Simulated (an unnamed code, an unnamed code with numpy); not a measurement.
# MgS: doping and the phonons, part 2 of 2

Does heavy doping soften MgS? The cell was relaxed beforehand at this level; its volume lies 3.6 % under that of the starting entry.

unnamed code; DFT LDA, scalar-relativistic, plane waves, PAW.

So far. Step 2 (Tight relaxation): Little changed from the start: no atom moved by 0.005 Å and no cell edge by 0.1 %. The relaxed cell has a = 3.985, c = 6.359 Å (conventional setting).

## Step 6: Phonons, charge -0.24 e/cell

The input, input.yaml:

```yaml
crystal:
  lattice:
    - [3.9849427035, 0.0, 0.0]
    - [-1.9924713518, 3.4510616139, 0.0]
    - [0.0, 0.0, 6.3593168386]
  atoms:
    - { symbol: Mg, position: [0.6666666667, 0.3333333333, 0.4965777203] }
    - { symbol: Mg, position: [0.3333333333, 0.6666666667, 0.9965777203] }
    - { symbol: S, position: [0.3333333333, 0.6666666667, 0.3784212797] }
    - { symbol: S, position: [0.6666666667, 0.3333333333, 0.8784212797] }
total_charge: -0.24
kpoints:
  mp_grid: { grid: [12, 12, 6] }
hamiltonian:
  xc: lda
scf:
  occupations: { method: fermi_dirac, width: 0.1 }
  n_extra_bands: 10
output:
  eigenvalues: true
phonons:
  method: dfpt
```

On the command line:

```bash
> dft run input.yaml --threads 4 --pin off --max-ram 8192MiB --backend cpu --events-out ev --progress --plain --runs-dir out
```

Numbers of over 12 decimals in the logs are rounded to 6 here.

Log:

```text
[...]
Crystal: 4 atoms, lattice volume = 87.455 Å³
Basis set: ecut = 420 eV, 1725 PW (Γ), exchange–correlation on 54×54×96 points (8 copies of the dense FFT grid, shifted against one another)
Bands: 27, of which v1, the nominal top of the filled ones, is band 16 counted from 1 (15 counted from 0)
Symmetry: 12 space group operations
k-points: 242 of 864 (irreducible under 2 space group operations, time reversal used)
[...]
k-point 1: bands = [... 12 lower, 2.7487, 2.9221, 3.1310, 3.1310, 6.9712, 7.9039, 10.5960, 10.5960, ... 7 higher]
  k-point 2: bands = [... 12 lower, 2.8257, 2.8257, 3.0463, 3.0463, 7.6676, 8.0685, 10.6075, 10.6075, ... 7 higher]
  k-point 241: bands = [... 12 lower, 1.5959, 1.5959, 2.6695, 2.6695, 8.5858, 8.5858, 9.9962, 9.9962, ... 7 higher]
[...]
ASR residual: 3.472e-5 → 0.000e0 eV/Å²; symmetrization residual: 4.186e-6 eV/Å²
  ASR residual per site (eV/Å²): 3.47e-5 3.47e-5 1.71e-5 1.71e-5
[...]
[key lines of the parts left out:]
SCF converged after 9 iterations
Free energy (F): -5546.249353 eV
Fermi energy:    7.677760 eV
```

Run time: 46 s. Hardware: 4 threads of Intel Xeon Platinum 8559C (Emerald Rapids), shared host; peak memory 1.5 GiB.

## Step 7: Self-consistent run, charge -0.08 e/cell

input.yaml: that of step 6 with these lines changed.

```diff
@@ -10,3 +10,3 @@
     - { symbol: S, position: [0.6666666667, 0.3333333333, 0.8784212797] }
-total_charge: -0.24
+total_charge: -0.08
 kpoints:
@@ -19,4 +19,5 @@
 output:
+  forces: true
+  stress: true
   eigenvalues: true
-phonons:
-  method: dfpt
+  populations: true
```

Log:

```text
[...]
Crystal: 4 atoms, lattice volume = 87.455 Å³
Basis set: ecut = 420 eV, 1725 PW (Γ)
Bands: 27, of which v1, the nominal top of the filled ones, is band 16 counted from 1 (15 counted from 0)
Symmetry: 12 space group operations
[...]
k-points: 76 of 864 (time reversal used)
[...]
k-point 2: bands = [... 12 lower, 2.8583, 2.8583, 3.0786, 3.0786, 7.7269, 8.1236, 10.6575, 10.6575, ... 7 higher]
  k-point 75: bands = [... 12 lower, 1.2017, 1.2017, 2.7922, 2.7922, 8.9687, 8.9687, 9.5271, 9.5271, ... 7 higher]
--- Löwdin populations: 4 sites ---
  site symbol       q [e]
     0     Mg      8.6157
     1     Mg      8.6157
     2      S      7.2884
     3      S      7.2884
  spilling = 0.008476 (of n_electrons = 32.080000)
[key lines of the parts left out:]
SCF converged after 7 iterations
Free energy (F): -5547.465997 eV
Fermi energy:    7.479779 eV
P = ⅓ Tr σ = 0.2772 GPa (2.772 kbar)
```

Wall time 2.9 s (4 threads); peak memory 0.56 GiB.

## Step 8: Phonons, charge -0.08 e/cell

input.yaml: that of step 7 with these lines changed.

```diff
@@ -19,5 +19,4 @@
 output:
-  forces: true
-  stress: true
   eigenvalues: true
-  populations: true
+phonons:
+  method: dfpt
```

Log:

```text
[...]
Crystal: 4 atoms, lattice volume = 87.455 Å³
Basis set: ecut = 420 eV, 1725 PW (Γ), exchange–correlation on 54×54×96 points (8 copies of the dense FFT grid, shifted against one another)
Bands: 27, of which v1, the nominal top of the filled ones, is band 16 counted from 1 (15 counted from 0)
Symmetry: 12 space group operations
k-points: 242 of 864 (irreducible under 2 space group operations, time reversal used)
[...]
k-point 1: bands = [... 12 lower, 2.7815, 2.9557, 3.1632, 3.1632, 7.0325, 7.9583, 10.6462, 10.6462, ... 7 higher]
  k-point 2: bands = [... 12 lower, 2.8583, 2.8583, 3.0786, 3.0786, 7.7269, 8.1236, 10.6575, 10.6575, ... 7 higher]
  k-point 241: bands = [... 12 lower, 1.6350, 1.6350, 2.7025, 2.7025, 8.6459, 8.6459, 10.0547, 10.0547, ... 7 higher]
[...]
ASR residual: 3.753e-5 → 0.000e0 eV/Å²; symmetrization residual: 2.002e-6 eV/Å²
  ASR residual per site (eV/Å²): 3.75e-5 3.75e-5 2.43e-5 2.43e-5
[...]
[key lines of the parts left out:]
SCF converged after 10 iterations
Free energy (F): -5547.466000 eV
Fermi energy:    7.479798 eV
```

Elapsed: 45 s, on 4 threads; peak memory 1.5 GiB.

## Step 9: Self-consistent run, charge 0 e/cell

input.yaml: that of step 8 with these lines changed.

```diff
@@ -10,3 +10,2 @@
     - { symbol: S, position: [0.6666666667, 0.3333333333, 0.8784212797] }
-total_charge: -0.08
 kpoints:
@@ -19,4 +18,5 @@
 output:
+  forces: true
+  stress: true
   eigenvalues: true
-phonons:
-  method: dfpt
+  populations: true
```

Log:

```text
[...]
Crystal: 4 atoms, lattice volume = 87.455 Å³
Basis set: ecut = 420 eV, 1725 PW (Γ)
Bands: 26, of which v1, the nominal top of the filled ones, is band 16 counted from 1 (15 counted from 0)
Symmetry: 12 space group operations
[...]
k-points: 76 of 864 (time reversal used)
[...]
k-point 2: bands = [... 12 lower, 2.8707, 2.8707, 3.0906, 3.0906, 7.7560, 8.1512, 10.6828, 10.6828, ... 6 higher]
  k-point 75: bands = [... 12 lower, 1.2204, 1.2204, 2.8045, 2.8045, 8.9957, 8.9957, 9.5626, 9.5626, ... 6 higher]
--- Löwdin populations: 4 sites ---
  site symbol       q [e]
     0     Mg      8.5949
     1     Mg      8.5949
     2      S      7.2789
     3      S      7.2789
  spilling = 0.007892 (of n_electrons = 32.000000)
[key lines of the parts left out:]
SCF converged after 7 iterations
Free energy (F): -5548.044986 eV
Fermi energy:    5.185972 eV
P = ⅓ Tr σ = -0.0019 GPa (-0.019 kbar)
```

Elapsed: 3 s, on 4 threads; peak memory 0.52 GiB; 11 s of CPU time.

At this level the gap is 3.35 eV on the k-mesh of the self-consistent run, which can miss the band edges.

## Step 10: Phonons, charge 0 e/cell

input.yaml: that of step 9 with these lines changed.

```diff
@@ -18,5 +18,4 @@
 output:
-  forces: true
-  stress: true
   eigenvalues: true
-  populations: true
+phonons:
+  method: dfpt
```

Log:

```text
[...]
Crystal: 4 atoms, lattice volume = 87.455 Å³
Basis set: ecut = 420 eV, 1725 PW (Γ), exchange–correlation on 54×54×96 points (8 copies of the dense FFT grid, shifted against one another)
Bands: 26, of which v1, the nominal top of the filled ones, is band 16 counted from 1 (15 counted from 0)
Symmetry: 12 space group operations
k-points: 242 of 864 (irreducible under 2 space group operations, time reversal used)
[...]
k-point 1: bands = [... 12 lower, 2.7940, 2.9688, 3.1751, 3.1751, 7.0629, 7.9856, 10.6715, 10.6715, ... 6 higher]
  k-point 2: bands = [... 12 lower, 2.8707, 2.8707, 3.0906, 3.0906, 7.7560, 8.1512, 10.6828, 10.6828, ... 6 higher]
  k-point 241: bands = [... 12 lower, 1.6519, 1.6519, 2.7153, 2.7153, 8.6768, 8.6768, 10.0845, 10.0845, ... 6 higher]
[...]
ASR residual: 8.418e-6 → 0.000e0 eV/Å²; symmetrization residual: 2.615e-6 eV/Å²
  ASR residual per site (eV/Å²): 4.87e-6 4.87e-6 8.42e-6 8.42e-6
[...]
[key lines of the parts left out:]
SCF converged after 9 iterations
Free energy (F): -5548.044989 eV
Fermi energy:    5.185970 eV
```

Elapsed: 40 s, on 4 threads; peak memory 1.4 GiB.

## Step 11: Self-consistent run, charge 0.08 e/cell

input.yaml: that of step 10 with these lines changed.

```diff
@@ -10,2 +10,3 @@
     - { symbol: S, position: [0.6666666667, 0.3333333333, 0.8784212797] }
+total_charge: 0.08
 kpoints:
@@ -18,4 +19,5 @@
 output:
+  forces: true
+  stress: true
   eigenvalues: true
-phonons:
-  method: dfpt
+  populations: true
```

Log:

```text
[...]
Crystal: 4 atoms, lattice volume = 87.455 Å³
Basis set: ecut = 420 eV, 1725 PW (Γ)
Bands: 26, of which v1, the nominal top of the filled ones, is band 16 counted from 1 (15 counted from 0)
Symmetry: 12 space group operations
[...]
k-points: 76 of 864 (time reversal used)
[...]
k-point 2: bands = [... 12 lower, 2.8500, 2.8500, 3.0688, 3.0688, 7.7643, 8.1641, 10.6970, 10.6970, ... 6 higher]
  k-point 75: bands = [... 12 lower, 1.2143, 1.2143, 2.7800, 2.7800, 9.0084, 9.0084, 9.5797, 9.5797, ... 6 higher]
--- Löwdin populations: 4 sites ---
  site symbol       q [e]
     0     Mg      8.5909
     1     Mg      8.5909
     2      S      7.2464
     3      S      7.2464
  spilling = 0.007691 (of n_electrons = 31.920000)
[key lines of the parts left out:]
SCF converged after 6 iterations
Free energy (F): -5548.319247 eV
Fermi energy:    3.306626 eV
P = ⅓ Tr σ = 0.3432 GPa (3.432 kbar)
```

It took 2.8 s on 4 threads; peak memory 0.56 GiB; 10 s of CPU time.

## Step 12: Phonons, charge 0.08 e/cell

input.yaml: that of step 11 with these lines changed.

```diff
@@ -19,5 +19,4 @@
 output:
-  forces: true
-  stress: true
   eigenvalues: true
-  populations: true
+phonons:
+  method: dfpt
```

Log:

```text
[...]
Crystal: 4 atoms, lattice volume = 87.455 Å³
Basis set: ecut = 420 eV, 1725 PW (Γ), exchange–correlation on 54×54×96 points (8 copies of the dense FFT grid, shifted against one another)
Bands: 26, of which v1, the nominal top of the filled ones, is band 16 counted from 1 (15 counted from 0)
Symmetry: 12 space group operations
k-points: 242 of 864 (irreducible under 2 space group operations, time reversal used)
[...]
k-point 1: bands = [... 12 lower, 2.7736, 2.9431, 3.1528, 3.1528, 7.0731, 7.9993, 10.6860, 10.6860, ... 6 higher]
  k-point 2: bands = [... 12 lower, 2.8500, 2.8500, 3.0688, 3.0688, 7.7643, 8.1641, 10.6970, 10.6970, ... 6 higher]
  k-point 241: bands = [... 12 lower, 1.6418, 1.6418, 2.6922, 2.6922, 8.6916, 8.6916, 10.0979, 10.0979, ... 6 higher]
[...]
ASR residual: 3.808e-5 → 0.000e0 eV/Å²; symmetrization residual: 2.703e-6 eV/Å²
  ASR residual per site (eV/Å²): 2.52e-5 2.52e-5 3.81e-5 3.81e-5
[...]
[key lines of the parts left out:]
SCF converged after 8 iterations
Free energy (F): -5548.319250 eV
Fermi energy:    3.306623 eV
```

It took 42 s on 4 threads; peak memory 1.4 GiB; 2.6 min of CPU time.

## Step 13: Self-consistent run, charge 0.24 e/cell

input.yaml: that of step 12 with these lines changed.

```diff
@@ -10,3 +10,3 @@
     - { symbol: S, position: [0.6666666667, 0.3333333333, 0.8784212797] }
-total_charge: 0.08
+total_charge: 0.24
 kpoints:
@@ -19,4 +19,5 @@
 output:
+  forces: true
+  stress: true
   eigenvalues: true
-phonons:
-  method: dfpt
+  populations: true
```

Log:

```text
[...]
Crystal: 4 atoms, lattice volume = 87.455 Å³
Basis set: ecut = 420 eV, 1725 PW (Γ)
Bands: 26, of which v1, the nominal top of the filled ones, is band 16 counted from 1 (15 counted from 0)
Symmetry: 12 space group operations
[...]
k-points: 76 of 864 (time reversal used)
[...]
k-point 2: bands = [... 12 lower, 2.8065, 2.8065, 3.0229, 3.0229, 7.7815, 8.1897, 10.7239, 10.7239, ... 6 higher]
  k-point 75: bands = [... 12 lower, 1.1998, 1.1998, 2.7332, 2.7332, 9.0357, 9.0357, 9.6142, 9.6142, ... 6 higher]
--- Löwdin populations: 4 sites ---
  site symbol       q [e]
     0     Mg      8.5829
     1     Mg      8.5829
     2      S      7.1812
     3      S      7.1812
  spilling = 0.007298 (of n_electrons = 31.760000)
[key lines of the parts left out:]
SCF converged after 6 iterations
Free energy (F): -5548.831645 eV
Fermi energy:    3.119515 eV
P = ⅓ Tr σ = 1.0489 GPa (10.489 kbar)
```

Run time: 3.1 s. Hardware: 4 threads; peak memory 0.55 GiB.

## Step 14: Phonons, charge 0.24 e/cell

input.yaml: that of step 13 with these lines changed.

```diff
@@ -19,5 +19,4 @@
 output:
-  forces: true
-  stress: true
   eigenvalues: true
-  populations: true
+phonons:
+  method: dfpt
```

Log:

```text
[...]
Crystal: 4 atoms, lattice volume = 87.455 Å³
Basis set: ecut = 420 eV, 1725 PW (Γ), exchange–correlation on 54×54×96 points (8 copies of the dense FFT grid, shifted against one another)
Bands: 26, of which v1, the nominal top of the filled ones, is band 16 counted from 1 (15 counted from 0)
Symmetry: 12 space group operations
k-points: 242 of 864 (irreducible under 2 space group operations, time reversal used)
[...]
k-point 1: bands = [... 12 lower, 2.7310, 2.8958, 3.1060, 3.1060, 7.0942, 8.0265, 10.7134, 10.7134, ... 6 higher]
  k-point 2: bands = [... 12 lower, 2.8066, 2.8066, 3.0229, 3.0229, 7.7815, 8.1897, 10.7239, 10.7239, ... 6 higher]
  k-point 241: bands = [... 12 lower, 1.6197, 1.6197, 2.6480, 2.6480, 8.7222, 8.7222, 10.1250, 10.1250, ... 6 higher]
[...]
ASR residual: 4.187e-5 → 0.000e0 eV/Å²; symmetrization residual: 3.829e-6 eV/Å²
  ASR residual per site (eV/Å²): 2.85e-5 2.85e-5 4.19e-5 4.19e-5
[...]
[key lines of the parts left out:]
SCF converged after 8 iterations
Free energy (F): -5548.831648 eV
Fermi energy:    3.119536 eV
```

Run time: 41 s. Hardware: 4 threads; peak memory 1.4 GiB; 2.5 min of CPU time.

## Step 15: Self-consistent run, charge 0.6 e/cell

input.yaml: that of step 14 with these lines changed.

```diff
@@ -10,3 +10,3 @@
     - { symbol: S, position: [0.6666666667, 0.3333333333, 0.8784212797] }
-total_charge: 0.24
+total_charge: 0.6
 kpoints:
@@ -19,4 +19,5 @@
 output:
+  forces: true
+  stress: true
   eigenvalues: true
-phonons:
-  method: dfpt
+  populations: true
```

Log:

```text
[...]
Crystal: 4 atoms, lattice volume = 87.455 Å³
Basis set: ecut = 420 eV, 1725 PW (Γ)
Bands: 26, of which v1, the nominal top of the filled ones, is band 16 counted from 1 (15 counted from 0)
Symmetry: 12 space group operations
[...]
k-points: 76 of 864 (time reversal used)
[...]
k-point 2: bands = [... 12 lower, 2.7055, 2.7055, 2.9163, 2.9163, 7.8220, 8.2474, 10.7827, 10.7827, ... 6 higher]
  k-point 75: bands = [... 12 lower, 1.1624, 1.1624, 2.6299, 2.6299, 9.0994, 9.0994, 9.6930, 9.6930, ... 6 higher]
--- Löwdin populations: 4 sites ---
  site symbol       q [e]
     0     Mg      8.5650
     1     Mg      8.5650
     2      S      7.0335
     3      S      7.0335
  spilling = 0.006462 (of n_electrons = 31.400000)
[key lines of the parts left out:]
SCF converged after 7 iterations
Free energy (F): -5549.907078 eV
Fermi energy:    2.871476 eV
P = ⅓ Tr σ = 2.6742 GPa (26.742 kbar)
```

It took 2.8 s on 4 threads; peak memory 0.56 GiB.

## Step 16: Phonons, charge 0.6 e/cell

input.yaml: that of step 15 with these lines changed.

```diff
@@ -19,5 +19,4 @@
 output:
-  forces: true
-  stress: true
   eigenvalues: true
-  populations: true
+phonons:
+  method: dfpt
```

Log:

```text
[...]
Crystal: 4 atoms, lattice volume = 87.455 Å³
Basis set: ecut = 420 eV, 1725 PW (Γ), exchange–correlation on 54×54×96 points (8 copies of the dense FFT grid, shifted against one another)
Bands: 26, of which v1, the nominal top of the filled ones, is band 16 counted from 1 (15 counted from 0)
Symmetry: 12 space group operations
k-points: 242 of 864 (irreducible under 2 space group operations, time reversal used)
[...]
k-point 1: bands = [... 12 lower, 2.6318, 2.7931, 2.9972, 2.9972, 7.1440, 8.0878, 10.7730, 10.7730, ... 6 higher]
  k-point 2: bands = [... 12 lower, 2.7054, 2.7054, 2.9163, 2.9163, 7.8220, 8.2474, 10.7827, 10.7827, ... 6 higher]
  k-point 241: bands = [... 12 lower, 1.5659, 1.5659, 2.5497, 2.5497, 8.7932, 8.7932, 10.1865, 10.1865, ... 6 higher]
[...]
ASR residual: 2.294e-5 → 0.000e0 eV/Å²; symmetrization residual: 3.922e-6 eV/Å²
  ASR residual per site (eV/Å²): 2.29e-5 2.29e-5 2.05e-5 2.05e-5
[...]
[key lines of the parts left out:]
SCF converged after 9 iterations
Free energy (F): -5549.907081 eV
Fermi energy:    2.871438 eV
```

Run time: 43 s. Hardware: 4 threads; peak memory 1.5 GiB.

## Step 17: The series

This step: DFT LDA, scalar-relativistic, plane waves, PAW (unnamed code with numpy post-processing).

At the cell of the ground state; adiabatic phonons, no LO-TO term. Series, by row:

| cell charge x on a uniform background (positive: holes) (e/cell) | carriers (cm^-3) | pressure change (GPa) | gap between the band sets (eV) | Fermi level - valence top (eV) | largest force component (eV/Å) | highest Γ mode (cm⁻¹) | lowest optical Γ mode (cm⁻¹) | lowest mode off Γ (cm⁻¹) |
| --- | --- | --- | --- | --- | --- | --- | --- | --- |
| -0.6 | 6.86e21 | -0.156 | 3.234 | 4.545 | 0.0595 | 338.7 | 49.1 | - |
| -0.24 | 2.74e21 | 0.251 | 3.293 | 4.37 | 0.0181 | 344.1 | 72.6 | - |
| -0.08 | 9.15e20 | 0.277 | 3.326 | 4.141 | 0.0044 | 346.6 | 81.3 | - |
| 0 | 0 | -0.002 | 3.346 | - | 1.00e-4 | 348 | 85 | - |
| 0.08 | 9.15e20 | 0.343 | 3.39 | -0.0127 | 0.0151 | 343.6 | 80 | - |
| 0.24 | 2.74e21 | 1.049 | 3.473 | -0.144 | 0.0318 | 337.9 | 71 | - |
| 0.6 | 6.86e21 | 2.674 | 3.656 | -0.2714 | 0.0527 | 332.6 | 49 | - |

Table of frequency by cell charge x on a uniform background (positive: holes):

| cell charge x on a uniform background (positive: holes) (e/cell) | highest Γ mode (cm⁻¹) | lowest optical Γ mode (cm⁻¹) |
| --- | --- | --- |
| -0.600 | 339 | 49.1 |
| -0.240 | 344 | 72.6 |
| -0.080 | 347 | 81.3 |
| 0.000 | 348 | 85 |
| 0.080 | 344 | 80 |
| 0.240 | 338 | 71 |
| 0.600 | 333 | 49 |

## Step 18: What came out

| Item | Value |
| --- | --- |
| cell charge x on a uniform background (positive: holes) (e/cell), first and last | -0.6 and 0.6 |
| pressure change (GPa), first and last | -0.156 and 2.674 |
| gap between the band sets (eV), first and last | 3.234 and 3.656 |
| Fermi level - valence top (eV), first and last | 4.545 and -0.2714 |
| largest force component (eV/Å), first and last | 0.0595 and 0.0527 |
| highest Γ mode (cm⁻¹), first and last | 338.7 and 332.6 |
| lowest optical Γ mode (cm⁻¹), first and last | 49.1 and 49 |

What this shows: With electrons at 6.9e21 cm⁻³ the highest zone-centre frequency falls by 2.7 %. With holes at 6.9e21 cm⁻³ the highest zone-centre frequency falls by 4.4 %. The highest zone-centre frequency goes from 348 to 333 cm⁻¹ at the last point. Frequencies are ranked by size, not followed by pattern, so where modes cross a single mode can soften far more than these figures show. In the members of the series only the zone centre was solved for the phonons. The ions stay at the places of the neutral crystal. The added charge is neutralised by a uniform background, so no dopant atoms are present, and the pressure of such a cell depends on that convention.

[Launcher and loader lines and one remark on files are left out of these logs.]

[Logs are printed without paths, hosts, clocks, repeated set-up lines and the standing remarks that a program may print on its own settings, such as how far it seeks lower states.]

[Hosts, paths, dates, database ids (printed as entryN), source tags and the programs' standing remarks are cut or masked in the printed files.]
